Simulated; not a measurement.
## Band gap of VAg3O4 (C2/c) from density functionals to GW

What gap does each level of theory give for VAg3O4 (C2/c), and in what time?

Method: density functionals, hybrids and G0W0, plane waves, PAW.

Most raw output is cut from this account.

In doubt: the elements are of a kind flagged for part-filled d or f shells, though by formal charges that shell is empty here, so the flag may not apply; masses and optical values from hybrid runs of this build are listed as unsure (steps 7, 8), which bears on the screening that GW takes from such a start.

## 1. Set-up

The structure is monoclinic, space group C2/c (No. 15). The conventional cell has a = 10.177 Å, b = 4.979 Å, c = 10.215 Å, α = 90.00°, β = 115.69°, γ = 90.00°. V has 4 O at 1.71 to 1.74 Å nearest. Ag has 4 O at 2.17 to 2.51 Å nearest. Nearest to Ag lie 4 O at 2.36 to 2.38 Å. Nearest to O lie 1 V at 1.74 Å and 3 Ag at 2.17 to 2.45 Å. Nearest to O lie 1 V at 1.71 Å and 3 Ag at 2.20 to 2.51 Å. Farther neighbours and most contacts between anions are not listed.

Coordinates:

```cif
data_structure
_symmetry_space_group_name_H-M 'P 1'
_symmetry_Int_Tables_number 1
_cell_length_a 5.6646
_cell_length_b 5.6646
_cell_length_c 10.2149
_cell_angle_alpha 112.915
_cell_angle_beta 112.915
_cell_angle_gamma 52.138
_cell_volume 233.20
loop_
_atom_site_label
_atom_site_type_symbol
_atom_site_fract_x
_atom_site_fract_y
_atom_site_fract_z
_atom_site_occupancy
V1 V 0.53616 0.46384 0.25000 1
V2 V 0.46384 0.53616 0.75000 1
Ag3 Ag 0.21932 0.30098 0.40231 1
Ag4 Ag 0.69902 0.78068 0.09769 1
Ag5 Ag 0.78068 0.69902 0.59769 1
Ag6 Ag 0.30098 0.21932 0.90231 1
Ag7 Ag 0.00000 0.00000 0.00000 1
Ag8 Ag 0.00000 0.00000 0.50000 1
O9 O 0.85462 0.38242 0.21073 1
O10 O 0.61758 0.14538 0.28927 1
O11 O 0.14538 0.61758 0.78927 1
O12 O 0.38242 0.85462 0.71073 1
O13 O 0.24073 0.57213 0.10270 1
O14 O 0.42787 0.75927 0.39730 1
O15 O 0.75927 0.42787 0.89730 1
O16 O 0.57213 0.24073 0.60270 1
```

The cell and positions come from the Crystallography Open Database and are kept as given unless a step says otherwise. The default PAW set here is soft_2. Its files were made with PBE.

## 2. LDA on the 6×6×4 mesh

Levels along a band path and on the mesh show where this functional puts the band edges.

This step: DFT, LDA, plane waves, PAW.

Contents of input.yaml:

```yaml
crystal:
  lattice:
    - [5.08835, -2.48935, 0.0]
    - [5.08835, 2.48935, 0.0]
    - [-4.4278563185, 0.0, 9.2053392351]
  atoms:
    - { symbol: V, position: [0.53616, 0.46384, 0.25] }
    - { symbol: V, position: [0.46384, 0.53616, 0.75] }
    - { symbol: Ag, position: [0.21932, 0.30098, 0.40231] }
    - { symbol: Ag, position: [0.69902, 0.78068, 0.09769] }
    - { symbol: Ag, position: [0.78068, 0.69902, 0.59769] }
    - { symbol: Ag, position: [0.30098, 0.21932, 0.90231] }
    - { symbol: Ag, position: [0.0, 0.0, 0.0] }
    - { symbol: Ag, position: [0.0, 0.0, 0.5] }
    - { symbol: O, position: [0.85462, 0.38242, 0.21073] }
    - { symbol: O, position: [0.61758, 0.14538, 0.28927] }
    - { symbol: O, position: [0.14538, 0.61758, 0.78927] }
    - { symbol: O, position: [0.38242, 0.85462, 0.71073] }
    - { symbol: O, position: [0.24073, 0.57213, 0.1027] }
    - { symbol: O, position: [0.42787, 0.75927, 0.3973] }
    - { symbol: O, position: [0.75927, 0.42787, 0.8973] }
    - { symbol: O, position: [0.57213, 0.24073, 0.6027] }
kpoints:
  mp_grid: { grid: [6, 6, 4] }
  band_path:
    path:
      - [[0.0, 0.0, 0.0], [-0.32367949, 0.32367949, 0.0]]
      - [[-0.67632051, -0.32367949, 0.0], [-0.5, -0.5, 0.0], [0.0, 0.0, 0.0], [-0.5, -0.5, 0.5], [-0.70813895, -0.29186105, 0.5]]
      - [[-0.29186105, 0.29186105, 0.5], [0.0, 0.0, 0.5], [0.0, 0.0, 0.0]]
      - [[-0.5, 0.0, 0.5], [0.0, 0.0, 0.0], [-0.5, 0.0, 0.0]]
    npoints: 10
hamiltonian:
  xc: lda
scf:
  occupations: { method: fermi_dirac, width: 0.02 }
  n_extra_bands: 9
output:
  eigenvalues: true
```

On the command line:

```sh
$ dft run input.yaml --threads 24 --pin off --max-ram 82944MiB --backend cuda --events-out ev --progress --plain --runs-dir out --devices 1 --max-vram 78GiB
```

The job ended after 2.9 s (1 × NVIDIA GB200 (shared by 2 runs) with 24 threads of Arm Neoverse V2, shared host; peak memory 1.2 GiB).

This step gave:

| Property | Result |
| --- | --- |
| filled bands | 94 |
| gap | 0.8149 eV |
| valence top at | k = (-0.291, 0.291, 0.000) |
| conduction bottom at | k = (-0.097, 0.097, 0.000) |
| least direct gap | 1.076 eV |

Over mesh and path the gap is 0.815 eV, from k = (-0.291, 0.291, 0.000) to k = (-0.097, 0.097, 0.000). The least direct gap found is 1.076 eV, at k = (-0.162, 0.162, 0.000). On the 6×6×4 mesh alone the same run gives 0.874 eV, so that mesh misses an edge of LDA: 0.874 − 0.815 = +0.059 eV.

## 3. LDA+SOC on the 6×6×4 mesh

This run has two-component orbitals with spin-orbit coupling.

This step: DFT, LDA with spin-orbit coupling, plane waves, PAW.

input.yaml, the sections that differ from step 2:

```yaml
kpoints:
  mp_grid: { grid: [6, 6, 4] }
  band_path:
    path:
      - [0.0, 0.0, 0.0]
      - [-0.32367949, 0.32367949, 0.0]
      - [-0.67632051, -0.32367949, 0.0]
      - [-0.5, -0.5, 0.0]
      - [-0.5, -0.5, 0.5]
      - [-0.70813895, -0.29186105, 0.5]
      - [-0.29186105, 0.29186105, 0.5]
      - [0.0, 0.0, 0.5]
      - [-0.291311541, 0.291311541, 0.0]
      - [-0.097103847, 0.097103847, 0.0]
      - [-0.161839745, 0.161839745, 0.0]
    npoints: 1
scf:
  occupations: { method: fermi_dirac, width: 0.02 }
  n_extra_bands: 18
magnetization:
  noncollinear: true
  spin_orbit: true
# crystal, hamiltonian, output: as in step 2
```

The job ended after 6.7 s (1 × NVIDIA GB200 (shared by 2 runs) with 24 threads; peak memory 2.2 GiB).

This step gave:

- gap: 0.8063 eV
- valence top at: k = (-0.291, 0.291, 0.000)
- conduction bottom at: k = (-0.097, 0.097, 0.000)
- least direct gap: 1.064 eV

Over mesh and listed points the gap is 0.806 eV, from k = (-0.291, 0.291, 0.000) to k = (-0.097, 0.097, 0.000). The least direct gap found is 1.064 eV, at k = (-0.162, 0.162, 0.000). On the 6×6×4 mesh alone the same run gives 0.866 eV, so that mesh misses an edge of LDA+SOC: 0.866 − 0.806 = +0.060 eV. LDA+SOC against LDA: 0.806 − 0.815 = −0.009 eV, with the same mesh, set of files (read in its fully relativistic form for the spin-orbit run) and cutoff, and both edges at the same k points. The spin-orbit run sees mesh and listed points alone, so its gap is an upper bound: the coupling can move an edge off these points, and the change over the zone, its sign included where it is small, is not known.

## 4. HSE06 on the 4×4×2 mesh

HSE06 mixes in a quarter of exact exchange at short range.

This step: DFT, HSE06, plane waves, PAW.

Changes to input.yaml since step 3:

```diff
@@ -23,3 +23,3 @@
 kpoints:
-  mp_grid: { grid: [6, 6, 4] }
+  mp_grid: { grid: [4, 4, 2] }
   band_path:
@@ -39,9 +39,6 @@
 hamiltonian:
-  xc: lda
+  xc: hse06
 scf:
-  occupations: { method: fermi_dirac, width: 0.02 }
-  n_extra_bands: 18
-magnetization:
-  noncollinear: true
-  spin_orbit: true
+  occupations: { method: fixed }
+  n_extra_bands: 9
 output:
```

It took 19 s on 1 × NVIDIA GB200 (shared by 2 runs) with 24 threads; peak memory 2.4 GiB.

Numbers from this step:

```
gap                     : 2.065 eV
valence top at          : k = (-0.291, 0.291, 0.000)
conduction bottom at    : Γ
least direct gap        : 2.471 eV
exact-exchange fraction : 0.25
```

Over mesh and listed points the gap is 2.065 eV, from k = (-0.291, 0.291, 0.000) to k = Γ. The least direct gap found is 2.471 eV, at k = (-0.162, 0.162, 0.000). On the 4×4×2 mesh alone the same run gives 2.086 eV, so that mesh misses an edge of HSE06: 2.086 − 2.065 = +0.021 eV. HSE06 against LDA: 2.065 − 0.815 = +1.250 eV. The runs also differ in mesh (6×6×4 and 4×4×2), and the conduction bottom lies at another k point, so how much of this comes from the functional alone is not known.

## 5. PBE0 on the 4×4×2 mesh

PBE0 mixes in a quarter of exact exchange at all distances.

This step: DFT, PBE0, plane waves, PAW.

Changes to input.yaml since step 4:

```diff
@@ -39,3 +39,3 @@
 hamiltonian:
-  xc: hse06
+  xc: pbe0
 scf:
```

It took 20 s on 1 × NVIDIA GB200 (shared by 2 runs) with 24 threads; peak memory 2.4 GiB.

Numbers from this step:

```
gap                     : 2.796 eV
valence top at          : k = (-0.291, 0.291, 0.000)
conduction bottom at    : Γ
least direct gap        : 3.202 eV
exact-exchange fraction : 0.25
```

Over mesh and listed points the gap is 2.796 eV, from k = (-0.291, 0.291, 0.000) to k = Γ. The least direct gap found is 3.202 eV, at k = (-0.162, 0.162, 0.000). On the 4×4×2 mesh alone the same run gives 2.818 eV, so that mesh misses an edge of PBE0: 2.818 − 2.796 = +0.022 eV. PBE0 against HSE06: 2.796 − 2.065 = +0.731 eV, with the same mesh, files and cutoff, and both edges at the same k points.

## 6. G0W0@LDA, 4×4×2 mesh, 972 empty bands, screening to 150 eV

G0W0 replaces the xc potential by a self-energy built once from the orbitals of the start. Levels are corrected in the window of bands that the input names, at points of the mesh.

This step: G0W0 on LDA, plane waves, PAW.

Changes to input.yaml since step 5:

```diff
@@ -24,22 +24,11 @@
   mp_grid: { grid: [4, 4, 2] }
-  band_path:
-    path:
-      - [0.0, 0.0, 0.0]
-      - [-0.32367949, 0.32367949, 0.0]
-      - [-0.67632051, -0.32367949, 0.0]
-      - [-0.5, -0.5, 0.0]
-      - [-0.5, -0.5, 0.5]
-      - [-0.70813895, -0.29186105, 0.5]
-      - [-0.29186105, 0.29186105, 0.5]
-      - [0.0, 0.0, 0.5]
-      - [-0.291311541, 0.291311541, 0.0]
-      - [-0.097103847, 0.097103847, 0.0]
-      - [-0.161839745, 0.161839745, 0.0]
-    npoints: 1
 hamiltonian:
-  xc: pbe0
+  xc: lda
 scf:
   occupations: { method: fixed }
-  n_extra_bands: 9
-output:
-  eigenvalues: true
+gw:
+  n_empty_bands: 972
+  ecut_chi: 150.0
+  qp_bands: [v4, c4]
+  qp_kpoints: band_edges
+  screening: { model: contour_deformation }
```

Elapsed: 55 s, on 1 × NVIDIA GB200 (shared by 2 runs) with 24 threads; peak memory 5.1 GiB.

This step gave:

```
bands summed                                    : 1066
RPA ε∞ on this mesh (eigenvalues)               : 6.250, 6.269, 7.197
plane waves in the screening matrix             : 961
G0W0 gap over the corrected points              : 1.682 eV
k of the valence top                            : 0.25, -0.25, 0
k of the conduction bottom                      : 0, 0, 0
starting gap on the mesh                        : 0.8578 eV
Z at the valence top                            : 0.7109
Z at the conduction bottom                      : 0.7444
least direct G0W0 gap over the corrected points : 2.232 eV
```

Over all 14 irreducible mesh points the G0W0 gap is 1.682 eV, from k = (0.250, -0.250, 0.000) to k = Γ. The LDA gap of this run on the mesh is 0.858 eV. The two states that bound the G0W0 gap lie that far apart at the start, so the correction of the gap is 1.682 − 0.858 = +0.824 eV. The program marks 1 of the 112 corrected levels as in doubt (Σc rises), neither edge state among them.

## 7. G0W0@HSE06, 4×4×2 mesh, 452 empty bands, screening to 90 eV

This step: G0W0 on HSE06, plane waves, PAW.

Changes to input.yaml since step 6:

```diff
@@ -25,3 +25,3 @@
 hamiltonian:
-  xc: lda
+  xc: hse06
 scf:
@@ -29,4 +29,4 @@
 gw:
-  n_empty_bands: 972
-  ecut_chi: 150.0
+  n_empty_bands: 452
+  ecut_chi: 90
   qp_bands: [v4, c4]
```

Elapsed: 64 s, on 1 × NVIDIA GB200 (shared by 2 runs) with 24 threads; peak memory 3.6 GiB.

Numbers from this step:

| Property | Result |
| --- | --- |
| bands summed | 546 |
| RPA ε∞ on this mesh (eigenvalues) | 4.123, 4.156, 4.518 |
| plane waves in the screening matrix | 451 |
| G0W0 gap over the corrected points | 2.252 eV |
| k of the valence top | 0.25, -0.25, 0 |
| k of the conduction bottom | 0, 0, 0 |
| starting gap on the mesh | 2.086 eV |
| Z at the valence top | 0.7715 |
| Z at the conduction bottom | 0.8105 |
| least direct G0W0 gap over the corrected points | 2.800 eV |

Over all 14 irreducible mesh points the G0W0 gap is 2.252 eV, from k = (0.250, -0.250, 0.000) to k = Γ. The HSE06 gap of this run on the mesh is 2.086 eV. The two states that bound the G0W0 gap lie that far apart at the start, so the correction of the gap is 2.252 − 2.086 = +0.166 eV. G0W0@HSE06 against G0W0@LDA with 546 bands (a further run, in the table below): 2.252 − 1.624 = +0.628 eV, with the same mesh, files and cutoffs, and both edges at the same k points.

## 8. G0W0@PBE0, 4×4×2 mesh, 452 empty bands, screening to 90 eV

This step: G0W0 on PBE0, plane waves, PAW.

Changes to input.yaml since step 7:

```diff
@@ -25,3 +25,3 @@
 hamiltonian:
-  xc: hse06
+  xc: pbe0
 scf:
```

The job ended after 67 s (1 × NVIDIA GB200 (shared by 2 runs) with 24 threads; peak memory 3.6 GiB; 4 min of CPU time).

This step gave:

```
bands summed                                    : 546
RPA ε∞ on this mesh (eigenvalues)               : 3.833, 3.866, 4.160
plane waves in the screening matrix             : 451
G0W0 gap over the corrected points              : 2.462 eV
k of the valence top                            : 0.25, -0.25, 0
k of the conduction bottom                      : 0, 0, 0
starting gap on the mesh                        : 2.818 eV
Z at the valence top                            : 0.7871
Z at the conduction bottom                      : 0.8248
least direct G0W0 gap over the corrected points : 3.031 eV
```

Over all 14 irreducible mesh points the G0W0 gap is 2.462 eV, from k = (0.250, -0.250, 0.000) to k = Γ. The PBE0 gap of this run on the mesh is 2.818 eV. The two states that bound the G0W0 gap lie that far apart at the start, so the correction of the gap is 2.462 − 2.818 = −0.356 eV. G0W0@PBE0 against G0W0@HSE06 with 546 bands: 2.462 − 2.252 = +0.210 eV, with the same mesh, files and cutoffs, and both edges at the same k points.

## 9. All levels together

Each gap is the least one over the points named; times are wall times on shared hosts, not benchmarks. A G0W0 time includes the run's own self-consistent start. Runs with listed points see these and the mesh alone, so an edge that moves elsewhere is missed. Rows marked * are further runs, not shown as steps, whose inputs differ from the G0W0 step on the same start in the columns given; solver thresholds can differ too.

```csv
level,mesh,"files, cutoff","bands summed, screening",points,gap (eV),valence top,conduction bottom,least direct gap (eV),time
LDA,6×6×4,"soft_2 PAW, 420 eV",-,mesh and path,0.815,"(-0.291, 0.291, 0.000)","(-0.097, 0.097, 0.000)",1.076,2.9 s
LDA+SOC,6×6×4,"soft_2 PAW, 420 eV",-,mesh and listed points,0.806,"(-0.291, 0.291, 0.000)","(-0.097, 0.097, 0.000)",1.064,6.7 s
HSE06,4×4×2,"soft_2 PAW, 420 eV",-,mesh and listed points,2.065,"(-0.291, 0.291, 0.000)",Γ,2.471,19 s
PBE0,4×4×2,"soft_2 PAW, 420 eV",-,mesh and listed points,2.796,"(-0.291, 0.291, 0.000)",Γ,3.202,20 s
G0W0@LDA*,4×4×2,"soft_2 PAW, 420 eV","253, 45 eV",all 14 irreducible mesh points,1.599,"(0.250, -0.250, 0.000)",Γ,2.212,10 s
G0W0@LDA*,4×4×2,"soft_2 PAW, 420 eV","546, 90 eV",all 14 irreducible mesh points,1.624,"(0.250, -0.250, 0.000)",Γ,2.181,20 s
G0W0@LDA,4×4×2,"soft_2 PAW, 420 eV","1066, 150 eV",all 14 irreducible mesh points,1.682,"(0.250, -0.250, 0.000)",Γ,2.232,55 s
G0W0@LDA*,2×2×2,"soft_2 PAW, 420 eV","546, 90 eV",all 6 irreducible mesh points,1.722,"(0.000, -0.500, -0.500)",Γ,2.205,5 s
G0W0@HSE06,4×4×2,"soft_2 PAW, 420 eV","546, 90 eV",all 14 irreducible mesh points,2.252,"(0.250, -0.250, 0.000)",Γ,2.800,64 s
G0W0@PBE0,4×4×2,"soft_2 PAW, 420 eV","546, 90 eV",all 14 irreducible mesh points,2.462,"(0.250, -0.250, 0.000)",Γ,3.031,67 s
```

## 10. Outcome

| Item | Value |
| --- | --- |
| LDA, over mesh and path | 0.815 eV |
| LDA+SOC, over mesh and listed points | 0.806 eV |
| HSE06, over mesh and listed points | 2.065 eV |
| PBE0, over mesh and listed points | 2.796 eV |
| G0W0@LDA (1066 bands, 4×4×2), over all 14 irreducible mesh points | 1.682 eV |
| G0W0@HSE06, over all 14 irreducible mesh points | 2.252 eV |
| G0W0@PBE0, over all 14 irreducible mesh points | 2.462 eV |
| known limits | finite bands, screening cutoff and k mesh; no spin-orbit coupling in G0W0; no spin polarisation; d shells not analysed |

**Reading.** The rows run from 0.806 eV (LDA+SOC) to 2.796 eV (PBE0). They differ in mesh, bands and screening cutoff of G0W0 and the points over which the gap was sought as well as in level, so only pairs that share these are like for like. LDA+SOC against LDA: 0.806 − 0.815 = −0.009 eV, with the same mesh, set of files (read in its fully relativistic form for the spin-orbit run) and cutoff, and both edges at the same k points. The spin-orbit run sees mesh and listed points alone, so its gap is an upper bound: the coupling can move an edge off these points, and the change over the zone, its sign included where it is small, is not known. PBE0 against HSE06: 2.796 − 2.065 = +0.731 eV, with the same mesh, files and cutoff, and both edges at the same k points. G0W0@HSE06 against G0W0@LDA with 546 bands: 2.252 − 1.624 = +0.628 eV, with the same mesh, files and cutoffs, and both edges at the same k points. G0W0@PBE0 against G0W0@HSE06 with 546 bands: 2.462 − 2.252 = +0.210 eV, with the same mesh, files and cutoffs, and both edges at the same k points. G0W0@LDA (1066 bands, 4×4×2) moves the gap of its own start on the mesh by 1.682 − 0.858 = +0.824 eV, between the same two levels. Over mesh and path, LDA puts the valence top at k = (-0.291, 0.291, 0.000) and conduction bottom at k = (-0.097, 0.097, 0.000), where no G0W0 correction was computed. The G0W0 gap over the whole zone is therefore not known from this run; at its settings it can only be equal to or under the 1.682 eV found, and no correction is carried over from another point. For the start itself the gap is 0.815 eV over mesh and path and 0.858 eV on the mesh of the G0W0 run, in runs that differ in mesh (6×6×4 and 4×4×2). G0W0@HSE06 moves the gap of its own start on the mesh by 2.252 − 2.086 = +0.166 eV, between the same two levels. Over mesh and listed points, HSE06 puts the valence top at k = (-0.291, 0.291, 0.000), where no G0W0 correction was computed. The G0W0 gap over the whole zone is therefore not known from this run; at its settings it can only be equal to or under the 2.252 eV found, and no correction is carried over from another point. For the start itself the gap is 2.065 eV over mesh and listed points and 2.086 eV on the mesh of the G0W0 run. G0W0@PBE0 moves the gap of its own start on the mesh by 2.462 − 2.818 = −0.356 eV, between the same two levels. Over mesh and listed points, PBE0 puts the valence top at k = (-0.291, 0.291, 0.000), where no G0W0 correction was computed. The G0W0 gap over the whole zone is therefore not known from this run; at its settings it can only be equal to or under the 2.462 eV found, and no correction is carried over from another point. For the start itself the gap is 2.796 eV over mesh and listed points and 2.818 eV on the mesh of the G0W0 run. What spin-orbit coupling does to the G0W0 levels was not computed, so no sum with the G0W0 gap is formed. For G0W0@LDA: from 253 bands and 45 eV to 1066 bands and 150 eV the gap moves by 1.682 − 1.599 = +0.083 eV (rung by rung 1.599, 1.624, 1.682 eV); bands and screening cutoff rise together, so their parts are not told apart. A line in one over the bands through the two highest rungs gives 1.682 + (1.682 − 1.624) × 546 / (1066 − 546) = 1.743 eV, and through the pair below 1.624 + (1.624 − 1.599) × 253 / (546 − 253) = 1.646 eV. The two differ by 0.097 eV, not under the 0.030 eV asked, so the law does not hold well over these rungs and the limit is not known. The other G0W0 rows are shown at one basis each (546 bands), so their distance from the limit is not known here. With the 2×2×2 mesh in place of the 4×4×2 mesh and all else as in the G0W0@LDA row with 546 bands, the gap differs by 1.722 − 1.624 = +0.098 eV, and that of the start by 0.957 − 0.858 = +0.099 eV; an edge lies at another k point, so this need not be the shift of one pair of states. For G0W0@LDA (1066 bands, 4×4×2): the program marks 1 of the 112 corrected levels as in doubt (Σc rises), neither edge state among them. The G0W0 runs are scalar-relativistic. The runs have no spin polarisation, and the cell holds V; whether a magnetic state lies lower is not shown here. One-shot GW is known to converge slowly in bands for compounds with shallow d shells. The cell holds Ag; the filling of the d shell and its place against the gap were not analysed here. Where d states form a band edge, one-shot GW is known to depend on its start; the orbital character of the edges was not analysed here. G0W0@LDA runs of this series with other atomic data on the same mesh, not shown as steps, give 1.633 eV (hard PAW, 930 eV, 546 bands, screening to 90 eV; the table's row with the same empty bands and screening cutoff has 1.624 eV); where bands and cutoffs differ too, the part of the files is not isolated.

[Paths, hosts, dates, memory and timing lines, banners, echoed tables and standing remarks are left out of the program output.]

[Logs are printed without paths, hosts, clocks, repeated set-up lines and the standing remarks that a program may print on its own settings, such as how far it seeks lower states.]

[Runs of the session that timed out or met a known fault of the program may be left out.]

[Cells called generated may have been cut or substituted from an entry of the Crystallography Open Database or the Materials Project.]

[Hosts, paths, dates, database ids (printed as entryN), source tags and the programs' standing remarks are cut or masked in the printed files.]

[Where an RPA ε∞ is given, it is that of the G0W0 mesh and is not shown converged in it. Names of k-points follow the symmetry that the program found, which can be lower than the space group named. Band edges on a path are those of the sampled points; other points can move an edge, and change direct to indirect where valleys lie close.]

[Hybrid gaps are those of their k-mesh and are not shown converged in it.]
